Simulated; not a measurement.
# Bands, cutoff and cost in G0W0 for InS (Pnnm)

Aim: see how the G0W0 gap of InS (Pnnm) on LDA moves with empty bands and screening cutoff, and what each rung costs.

Program: an electronic-structure code. Level of theory: G0W0 on LDA, plane waves, PAW. Results are calculated unless marked as measured.

The database entry behind the starting cell differs from later determinations by our own check (old, unrefined inner coordinates), so it need not match the best structure at ambient conditions.

### 1. The structure

The structure is orthorhombic, space group Pnnm (No. 58). The conventional cell has a = 4.443 Å, b = 10.642 Å, c = 3.940 Å, α = 90.00°, β = 90.00°, γ = 90.00°. Nearest to In lie 3 S at 2.56 to 2.58 Å and 1 In at 2.80 Å. Nearest to S lie 3 In at 2.56 to 2.58 Å. Farther neighbours and most contacts between anions are not listed.

The cell and positions come from the Crystallography Open Database and are kept as given unless a step says otherwise. The default PAW set here is soft_2. Its files were made with PBE.

### 2. 167 empty bands, screening to 54 eV

G0W0 replaces the xc potential by the self-energy, built once from these orbitals. Only a window of levels is corrected, while the sums run over the empty bands that the input names.

input.yaml

```yaml
crystal:
  lattice:
    - [4.443, 0.0, 0.0]
    - [0.0, 10.642, 0.0]
    - [0.0, 0.0, 3.94]
  atoms:
    - { symbol: In, position: [0.125, 0.121, 0.0] }
    - { symbol: In, position: [0.875, 0.879, 0.0] }
    - { symbol: In, position: [0.625, 0.379, 0.5] }
    - { symbol: In, position: [0.375, 0.621, 0.5] }
    - { symbol: S, position: [0.995, 0.355, 0.0] }
    - { symbol: S, position: [0.005, 0.645, 0.0] }
    - { symbol: S, position: [0.495, 0.145, 0.5] }
    - { symbol: S, position: [0.505, 0.855, 0.5] }
kpoints:
  mp_grid: { grid: [4, 2, 4] }
hamiltonian:
  xc: lda
scf:
  occupations: { method: fixed }
gw:
  n_empty_bands: 167
  ecut_chi: 54
  qp_bands: [v2, c2]
  qp_kpoints: band_edges
  screening: { model: contour_deformation }
```

Launch:

```bash
> dft run input.yaml --threads 3 --pin off --max-ram 92160MiB --backend cuda --events-out ev --progress --plain --runs-dir out --devices 1 --max-vram 13GiB  # rebuilt from the run's record
```

Numbers of over 12 decimals in the logs are rounded to 6 here.

The log of the run:

```text
GPUs: using 1 of 1 available (devices: 1).
Engine: dft, x86_64-unknown-linux-gnu
Pseudopotentials: kind: paw
Pseudopotential: In, paw, valence charge 13, recommended cutoff 420 eV (normal), In.paw
Pseudopotential: S, paw, valence charge 6, recommended cutoff 420 eV (normal), S.paw
Functional definition: SPW92
  exchange = slater_x
  correlation = pw_c
device memory: the entry about to start is reckoned to put 2.4 GiB on a device that reports 32.0 GiB free (of which the cap on the GPU budget leaves the run 13.0 GiB)
GPU FFT provider: cuFFT
GPU libraries: cuBLAS 13.8.2, cuFFT 12.4.0, cuSOLVER 12.3.4
Crystal: 8 atoms, lattice volume = 186.293 Å³
Basis set: ecut = 420 eV, 3645 PW (Γ)
Bands: 46, of which v1, the nominal top of the filled ones, is band 38 counted from 1 (37 counted from 0)
Symmetry: 8 space group operations
Space group: Pnnm (ITA 58), of the structure as read, at distance tolerance 5.7e-5 Å
k-points: 18 of 32
Non-local potential: In, projectors of the file, l = 0: 2, l = 1: 2, l = 2: 2, l = 3: 2
Non-local potential: S, projectors of the file, l = 0: 2, l = 1: 2, l = 2: 2
PAW form: soft (Blöchl's): semilocal exchange-correlation on the pseudo side does not see the compensation charge
PAW frozen core: In, regenerated for the run's functional, and the local potential with it (the file was generated under x = pbe(κ = 0.804, μ = 0.219515), c = pbe(β = 0.066725))
PAW frozen core: S, regenerated for the run's functional, and the local potential with it (the file was generated under x = pbe(κ = 0.804, μ = 0.219515), c = pbe(β = 0.066725))
PAW one-centre angular grid: In, 590 points (default); XC on 64 Gauss nodes
PAW one-centre angular grid: S, 110 points (default); XC on 64 Gauss nodes
Initial density: superposition of atomic densities (neutral atoms: chi_scale 0, normalization atom), corrected by the library's trained network
Initial wavefunctions: pseudopotential atomic-orbital guess
GPU buffer pool allocated for 58320 grid points (all kernels)
GPU transforms: local potential and band sums: pruned to the plane-wave sphere, on 30×72×27
Functional: x = slater, c = lda
SCF iter   1: F=—  HF=-25311.024511 eV  |F-HF|=—  |Δ(HF+E_count)|=         —  Δρ=9.36e-3  dr2=2.11e-1  ethr=1.77e-3  ⟨swp⟩=5.0  Hψ=2647  notcnv=0  defer=105
preconditioner: auto → Resta (q_TF=auto, 2.350 Å⁻¹)  ε∞=4.2  [insulator: Δε(μ)=0.980 eV  Ē_g=13.242 eV  n_scr=42 (ndim 8)  ℏωp=23.7 eV  f_vac=0.000  ε∞_Penn≈4.2]
SCF iter   2: F=—  HF=-25310.968185 eV  |F-HF|=—  |Δ(HF+E_count)|=   5.63e-2  Δρ=3.73e-3  dr2=2.60e-2  ethr=2.78e-4  ⟨swp⟩=2.9  Hψ=1211  notcnv=0  defer=108
SCF iter   3: F=—  HF=-25310.959909 eV  |F-HF|=—  |Δ(HF+E_count)|=   8.28e-3  Δρ=8.38e-4  dr2=1.20e-3  ethr=3.42e-5  ⟨swp⟩=3.0  Hψ=1493  notcnv=0  defer=108
SCF iter   4: F=—  HF=-25310.959568 eV  |F-HF|=—  |Δ(HF+E_count)|=   3.41e-4  Δρ=1.71e-4  dr2=5.17e-5  ethr=1.58e-6  ⟨swp⟩=2.1  Hψ=1029  notcnv=0  defer=108
SCF iter   5: F=—  HF=-25310.959557 eV  |F-HF|=—  |Δ(HF+E_count)|=   1.13e-5  Δρ=4.85e-5  dr2=4.00e-6  ethr=6.80e-8  ⟨swp⟩=2.0  Hψ=1385  notcnv=0  defer=83
SCF iter   6: F=—  HF=-25310.959558 eV  |F-HF|=—  |Δ(HF+E_count)|=   8.92e-7  Δρ=7.31e-6  dr2=1.28e-7  ethr=5.26e-9  ⟨swp⟩=1.3  Hψ=810  notcnv=0  defer=83
SCF iter   7: F=-25310.959558 eV  HF=-25310.959558 eV  |F-HF|=3.86e-9  |Δ(HF+E_count)|=   3.99e-8  Δρ=2.13e-6  dr2=8.96e-9  ethr=1.32e-10  ⟨swp⟩=9.7  Hψ=2969  notcnv=0
SCF 1 converged in 7 iterations: F = -25310.959558 eV  dr2 = 8.96e-9
  greatest PAW one-centre occupation: 0.984 electrons in one spin orbital (limit 2), on the In atom at site 3 (counted from 0), in its partial waves of l = 2
device memory: the entry about to start is reckoned to put 3.0 GiB (of the 3.1 GiB reckoned in all, the device holds 0.1 GiB already) on a device that reports 31.8 GiB free (of which the cap on the GPU budget leaves the run 12.9 GiB)
NSCF: frozen V_eff on 18 k-points
the band table was solved once the SCF had ended and its energy, with any forces and stress, was formed, with the checks that follow a solve (3205 applications of the Hamiltonian). They found nothing against the state; the energy, forces and stress were not computed again (output.eigenvalues in the input reference)
device memory: the entry about to start is reckoned to put 4.3 GiB on a device that reports 31.9 GiB free (of which the cap on the GPU budget leaves the run 13.0 GiB)
NSCF: frozen V_eff on 18 k-points
G₀W₀ screening: q 1/18
[... further progress lines ...]
SCF converged after 7 iterations
Free energy (F): -25310.959558 eV
Harris-Foulkes:  -25310.959558 eV  (|F-HF|=3.86e-9)
Internal energy: -25310.959558 eV  (E = F + TS)
E sigma→0 (E₀):  -25310.959558 eV
Fermi energy:    7.329736 eV
--- Per-component energies (eV) ---
  E_band       = -178.073180
  E_kinetic    = 1399.710726
  E_local      = -5327.610110  (includes V_loc(G=0)·N_el)
  E_nonlocal   = 1600.692420
  E_hartree    = 2069.760737
  E_xc         = -1236.966657
  E_vxc        = -752.656258  (∫ρ·V_xc dr)
  E_paw        = -18338.560549  (= ΣΔE_a)
  E_vpaw       = -1237.733462  (= ΣTr[D̂ρ^β])
  E_aug_tail   = 0.000107  (compensation charges beyond the density's cutoff)
  E_ewald      = -5479.737168
  E_core_change = 1.750936  (= ΣΔE_core)
  E_smearing   = -0.000000  (= −TS)
  E_closure    = -0.000000  (closes the sum)
  Σ components = -25310.959558   (vs F -25310.959558, Δ=0.00e0)
--- Band table (eV; the first three rows and the last of 18) ---
  k-point 0: bands = [... 34 lower, 5.6699, 6.1617, 6.2842, 6.5082, 8.6197, 9.7728, 10.5292, 10.8025, ... 4 higher]
  k-point 1: bands = [... 34 lower, 5.9933, 6.2324, 6.2937, 6.4848, 9.6354, 9.8627, 10.0691, 10.8244, ... 4 higher]
  k-point 2: bands = [... 34 lower, 6.3613, 6.3613, 6.5656, 6.5656, 9.3292, 9.3292, 10.1881, 10.1881, ... 4 higher]
  k-point 17: bands = [... 34 lower, 4.7072, 4.7072, 6.4602, 6.4602, 8.3556, 8.3556, 11.4081, 11.4081, ... 4 higher]
--- G₀W₀: contour deformation, 6 samples at zero and on the imaginary axis and 1 off it, 32 q-points, 167 empty bands' worth ---
  eigenvalues of the whole cell's RPA ε∞ on this k-mesh (on a slab, of 1 + 4πα/V) = 9.1230, 9.4348, 16.3164; static W/v taken at q = 0 is 0.090989
  bands read: the sum over 205 bands ends inside a degenerate multiplet in 14 slots, whose members it reads at an even weight; the widest, k=2: bands 205 to 206 (counted from 1) at 1/2 each
  gw.qp_kpoints: band_edges: 13 of 18 stored k-points solved, in 2 passes; an edge of the gap read off the rows below is read off those points alone
    valence top: of the k-points left out ik 10 came nearest to being solved in a further pass, in band 38 (counted from 1, as in the quasiparticle table): it holds the edge there only if its correction is more favourable than any solved in that band by at least 0.705 eV; those differ by 0.188 eV
    conduction bottom: of the k-points left out ik 5 came nearest to being solved in a further pass, in band 39 (counted from 1, as in the quasiparticle table): it holds the edge there only if its correction is more favourable than any solved in that band by at least 0.663 eV; those differ by 0.391 eV
    ik  band        ε_KS         Σx   Σc(E_QP)       V_xc       Z   E_QP_lin       E_QP  E_QP is
     0    37      6.2842   -18.4005     2.5877   -15.8888  0.7350     6.3601     6.3603  root
     0    38      6.5082   -16.4076     1.6251   -14.9513  0.7446     6.6765     6.6770  root
     0    39      8.6197   -11.7141    -2.8331   -15.3532  0.7705     9.4345     9.4257  root
     0    40      9.7728   -11.8542    -3.3297   -16.0169  0.7446    10.6227    10.6056  root
     2    37      6.5656   -15.4050     1.4272   -14.0705  0.7608     6.6581     6.6583  root
     2    38      6.5656   -15.4050     1.4272   -14.0705  0.7608     6.6581     6.6583  root
     2    39      9.3292    -7.9745    -3.4343   -11.9677  0.7816     9.8934     9.8881  root
     2    40      9.3292    -7.9745    -3.4343   -11.9677  0.7816     9.8934     9.8881  root
     3    37      6.3596   -15.8353     1.7418   -14.1927  0.7451     6.4587     6.4589  root
     3    38      6.3596   -15.8353     1.7418   -14.1927  0.7451     6.4587     6.4589  root
     3    39      8.4094   -11.4895    -2.7524   -15.0043  0.7672     9.1794     9.1717  root
     3    40      8.4094   -11.4895    -2.7524   -15.0043  0.7672     9.1794     9.1717  root
     4    37      6.7366   -16.4190     1.7879   -14.7310  0.7509     6.8363     6.8366  root
     4    38      6.7366   -16.4190     1.7879   -14.7310  0.7509     6.8363     6.8366  root
     4    39      8.9672   -10.2624    -3.3218   -14.3971  0.7716     9.7911     9.7800  root
     4    40      8.9672   -10.2624    -3.3218   -14.3971  0.7716     9.7911     9.7800  root
     6    37      6.3631   -16.3925     1.8800   -14.6136  0.7412     6.4640     6.4642  root
     6    38      7.0164   -17.0841     1.8032   -15.4235  0.7475     7.1586     7.1589  root
     6    39      9.2946   -10.7624    -3.3923   -15.0319  0.7688    10.1854    10.1717  root
     6    40      9.7378   -11.0226    -3.5093   -15.4153  0.7563    10.6383    10.6212  root
     7    37      6.5201   -17.4604     2.0743   -15.4940  0.7460     6.6278     6.6281  root
     7    38      6.8461   -17.1029     1.9579   -15.2453  0.7468     6.9463     6.9465  root
     7    39      9.7227   -11.1172    -3.5783   -15.6452  0.7618    10.6923    10.6723  root
     7    40      9.8650    -9.4179    -3.7387   -13.9971  0.7695    10.7205    10.7055  root
[...]
16    37      6.4712   -15.9500     1.8471   -14.1568  0.7484     6.5251     6.5251  root
    16    38      6.4712   -15.9500     1.8471   -14.1568  0.7484     6.5251     6.5251  root
    16    39      8.9906   -10.1754    -3.4047   -14.4426  0.7737     9.8658     9.8530  root
    16    40      8.9906   -10.1754    -3.4047   -14.4426  0.7737     9.8658     9.8530  root
    17    37      6.4602   -16.7579     2.0499   -14.7693  0.7447     6.5214     6.5215  root
    17    38      6.4602   -16.7579     2.0499   -14.7693  0.7447     6.5214     6.5215  root
    17    39      8.3556   -10.4673    -3.1839   -14.4998  0.7743     9.2148     9.2043  root
    17    40      8.3556   -10.4673    -3.1839   -14.4998  0.7743     9.2148     9.2043  root
```

Run time: 18 s. Hardware: 1 × NVIDIA H100 80GB HBM3 (shared by 6 runs) with 3 threads of AMD EPYC 7R13 (Zen 3), shared host; peak memory 1.4 GiB.

Reading the cycles: dr2 is the Hartree energy of the density residual (eV), the measure of convergence; HF is the Harris–Foulkes estimate of the energy, which meets the free energy F at convergence.

Numbers from this step:

| Property | Result |
| --- | --- |
| bands summed | 205 |
| RPA ε∞ on this mesh (eigenvalues) | 9.123, 9.435, 16.32 |
| plane waves in the screening matrix | 181 |
| q-points in the mesh | 32 |
| G0W0 gap on the mesh | 1.670 eV |
| k of the valence top | -0.5, -0.5, 0 |
| k of the conduction bottom | 0, -0.5, 0 |
| starting gap on the mesh | 1.026 eV |
| Z at the valence top | 0.7558 |
| Z at the conduction bottom | 0.7672 |
| least direct G0W0 gap on the computed points | 2.422 eV |

The gap on the mesh goes from 1.03 eV to 1.67 eV, a correction of +0.64 eV, though a band edge has moved to another state.

### 3. 474 empty bands, screening to 108 eV

Bands and screening cutoff are moved together, since each hides the error of the other.

Edit input.yaml of step 2 so:

```diff
@@ -21,4 +21,4 @@
 gw:
-  n_empty_bands: 167
-  ecut_chi: 54
+  n_empty_bands: 474
+  ecut_chi: 108
   qp_bands: [v2, c2]
```

The log of the run:

```text
GPUs: using 1 of 1 available (devices: 1).
[...]
GPU FFT provider: cuFFT
GPU libraries: cuBLAS 13.8.2, cuFFT 12.4.0, cuSOLVER 12.3.4
Crystal: 8 atoms, lattice volume = 186.293 Å³
Basis set: ecut = 420 eV, 3645 PW (Γ)
Bands: 46, of which v1, the nominal top of the filled ones, is band 38 counted from 1 (37 counted from 0)
Symmetry: 8 space group operations
[...]
k-points: 18 of 32
[...]
GPU buffer pool allocated for 58320 grid points (all kernels)
[...]
SCF iter   1: F=—  HF=-25311.024511 eV  |F-HF|=—  |Δ(HF+E_count)|=         —  Δρ=9.36e-3  dr2=2.11e-1  ethr=1.77e-3  ⟨swp⟩=5.0  Hψ=2647  notcnv=0  defer=105
[...]
SCF iter   7: F=-25310.959558 eV  HF=-25310.959558 eV  |F-HF|=3.86e-9  |Δ(HF+E_count)|=   3.99e-8  Δρ=2.13e-6  dr2=8.96e-9  ethr=1.32e-10  ⟨swp⟩=9.7  Hψ=2969  notcnv=0
SCF 1 converged in 7 iterations: F = -25310.959558 eV  dr2 = 8.96e-9
[...]
NSCF: frozen V_eff on 18 k-points
[...]
WARN: eigensolver did not converge (k=3): 1 band(s) unlocked after 6 eigensolves, warm-restarted (20 sweeps on the last) at ethr=1.25e-11 eV (storage-precision floor; scheduled 1.00e-12 eV) (lowest unlocked band 515, counted from 0; max residual 6.76e-5 eV among the unlocked bands, 6.76e-5 eV over every band; other slots of this pass that fall short are told together in one closing line; warning suppressed until the next SCF loop or pass starts)
G₀W₀ screening: q 1/18
[... further progress lines ...]
SCF converged after 7 iterations
Free energy (F): -25310.959558 eV
[...]
k-point 17: bands = [... 34 lower, 4.7072, 4.7072, 6.4602, 6.4602, 8.3556, 8.3556, 11.4081, 11.4081, ... 4 higher]
[...]
band pass: the eigensolver left bands unlocked in 1 slot; of largest residual, k=3: 1 band unlocked, the lowest band 516 (counted from 1), max residual 6.76e-5 eV over all its bands; `*` marks the rows of those k-points, and any row can be off: every row's sums read bands of every k-point
[...]
0    37      6.2842   -18.4005     2.2256   -15.8888  0.7289     5.9964     5.9981  root
     0    38      6.5082   -16.4076     1.2833   -14.9513  0.7391     6.3346     6.3352  root
     0    39      8.6197   -11.7141    -3.2075   -15.3532  0.7657     9.0535     9.0514  root
     0    40      9.7728   -11.8542    -3.7194   -16.0169  0.7380    10.2207    10.2160  root
     2    37      6.5656   -15.4050     1.0928   -14.0705  0.7576     6.3229     6.3239  root
     2    38      6.5656   -15.4050     1.0928   -14.0705  0.7576     6.3229     6.3239  root
     2    39      9.3292    -7.9745    -3.6862   -11.9677  0.7791     9.6378     9.6363  root
     2    40      9.3292    -7.9745    -3.6862   -11.9677  0.7791     9.6378     9.6363  root
     3    37      6.3596   -15.8353     1.4186   -14.1927  0.7402     6.1346     6.1356  root *
     3    38      6.3596   -15.8353     1.4186   -14.1927  0.7402     6.1346     6.1356  root *
     3    39      8.4094   -11.4895    -3.1137   -15.0043  0.7622     8.8123     8.8105  root *
     3    40      8.4094   -11.4895    -3.1137   -15.0043  0.7622     8.8123     8.8105  root *
[...]
17    37      6.4602   -16.7579     1.7052   -14.7693  0.7392     6.1751     6.1768  root
    17    38      6.4602   -16.7579     1.7052   -14.7693  0.7392     6.1751     6.1768  root
    17    39      8.3556   -10.4673    -3.5395   -14.4998  0.7706     8.8518     8.8487  root
    17    40      8.3556   -10.4673    -3.5395   -14.4998  0.7706     8.8518     8.8487  root
[key lines of the parts left out:]
Fermi energy:    7.329736 eV
```

Run time: 28 s. Hardware: 1 × NVIDIA H100 80GB HBM3 (shared by 6 runs) with 3 threads; peak memory 2.3 GiB; 43 s of CPU time.

Numbers from this step:

- bands summed: 512
- RPA ε∞ on this mesh (eigenvalues): 9.072, 9.362, 16.20
- plane waves in the screening matrix: 475
- q-points in the mesh: 32
- G0W0 gap on the mesh: 1.680 eV
- k of the valence top: -0.5, -0.5, 0
- k of the conduction bottom: 0, -0.5, 0
- starting gap on the mesh: 1.026 eV
- Z at the valence top: 0.7504
- Z at the conduction bottom: 0.7622
- least direct G0W0 gap on the computed points: 2.474 eV

Against the run with 4×2×4 mesh, 167 empty bands, screening to 54 eV, the gap moves by +0.011 eV.

### 4. 1021 empty bands, screening to 180 eV

Edit input.yaml of step 3 so:

```diff
@@ -21,4 +21,4 @@
 gw:
-  n_empty_bands: 474
-  ecut_chi: 108
+  n_empty_bands: 1021
+  ecut_chi: 180.0
   qp_bands: [v2, c2]
```

The log of the run:

```text
GPUs: using 1 of 1 available (devices: 1).
[...]
GPU FFT provider: cuFFT
GPU libraries: cuBLAS 13.8.2, cuFFT 12.4.0, cuSOLVER 12.3.4
Crystal: 8 atoms, lattice volume = 186.293 Å³
Basis set: ecut = 420 eV, 3645 PW (Γ)
Bands: 46, of which v1, the nominal top of the filled ones, is band 38 counted from 1 (37 counted from 0)
Symmetry: 8 space group operations
[...]
k-points: 18 of 32
[...]
2    40      9.3292    -7.9745    -3.8036   -11.9677  0.7786     9.5194     9.5189  root
[...]
17    37      6.4602   -16.7579     1.5348   -14.7693  0.7381     6.0018     6.0063  root
    17    38      6.4602   -16.7579     1.5348   -14.7693  0.7381     6.0018     6.0063  root
    17    39      8.3556   -10.4673    -3.7238   -14.4998  0.7697     8.6655     8.6644  root
    17    40      8.3556   -10.4673    -3.7238   -14.4998  0.7697     8.6655     8.6644  root
[key lines of the parts left out:]
SCF converged after 7 iterations
Free energy (F): -25310.959558 eV
Fermi energy:    7.329736 eV
```

It took 59 s on 1 × NVIDIA H100 80GB HBM3 (shared by 6 runs) with 3 threads; peak memory 5 GiB; 1.7 min of CPU time.

Numbers from this step:

| Item | Value |
| --- | --- |
| bands summed | 1059 |
| RPA ε∞ on this mesh (eigenvalues) | 9.066, 9.348, 16.19 |
| plane waves in the screening matrix | 1043 |
| G0W0 gap on the mesh | 1.677 eV |
| k of the valence top | -0.5, -0.5, 0 |
| k of the conduction bottom | 0, -0.5, 0 |
| starting gap on the mesh | 1.026 eV |
| least direct G0W0 gap on the computed points | 2.507 eV |

Against the run with 4×2×4 mesh, 474 empty bands, screening to 108 eV, the gap moves by −0.003 eV.

(Part 1 of 2 ends here.)

[Paths, hosts, dates, memory and timing lines, banners, echoed tables and standing remarks are left out of the program output.]

[Logs are printed without paths, hosts, clocks, repeated set-up lines and the standing remarks that a program may print on its own settings, such as how far it seeks lower states.]

[Runs of the session that timed out or met a known fault of the program may be left out.]

[Cells called generated may have been cut or substituted from an entry of the Crystallography Open Database or the Materials Project.]

[Hosts, paths, dates, database ids (printed as entryN), source tags and the programs' standing remarks are cut or masked in the printed files.]
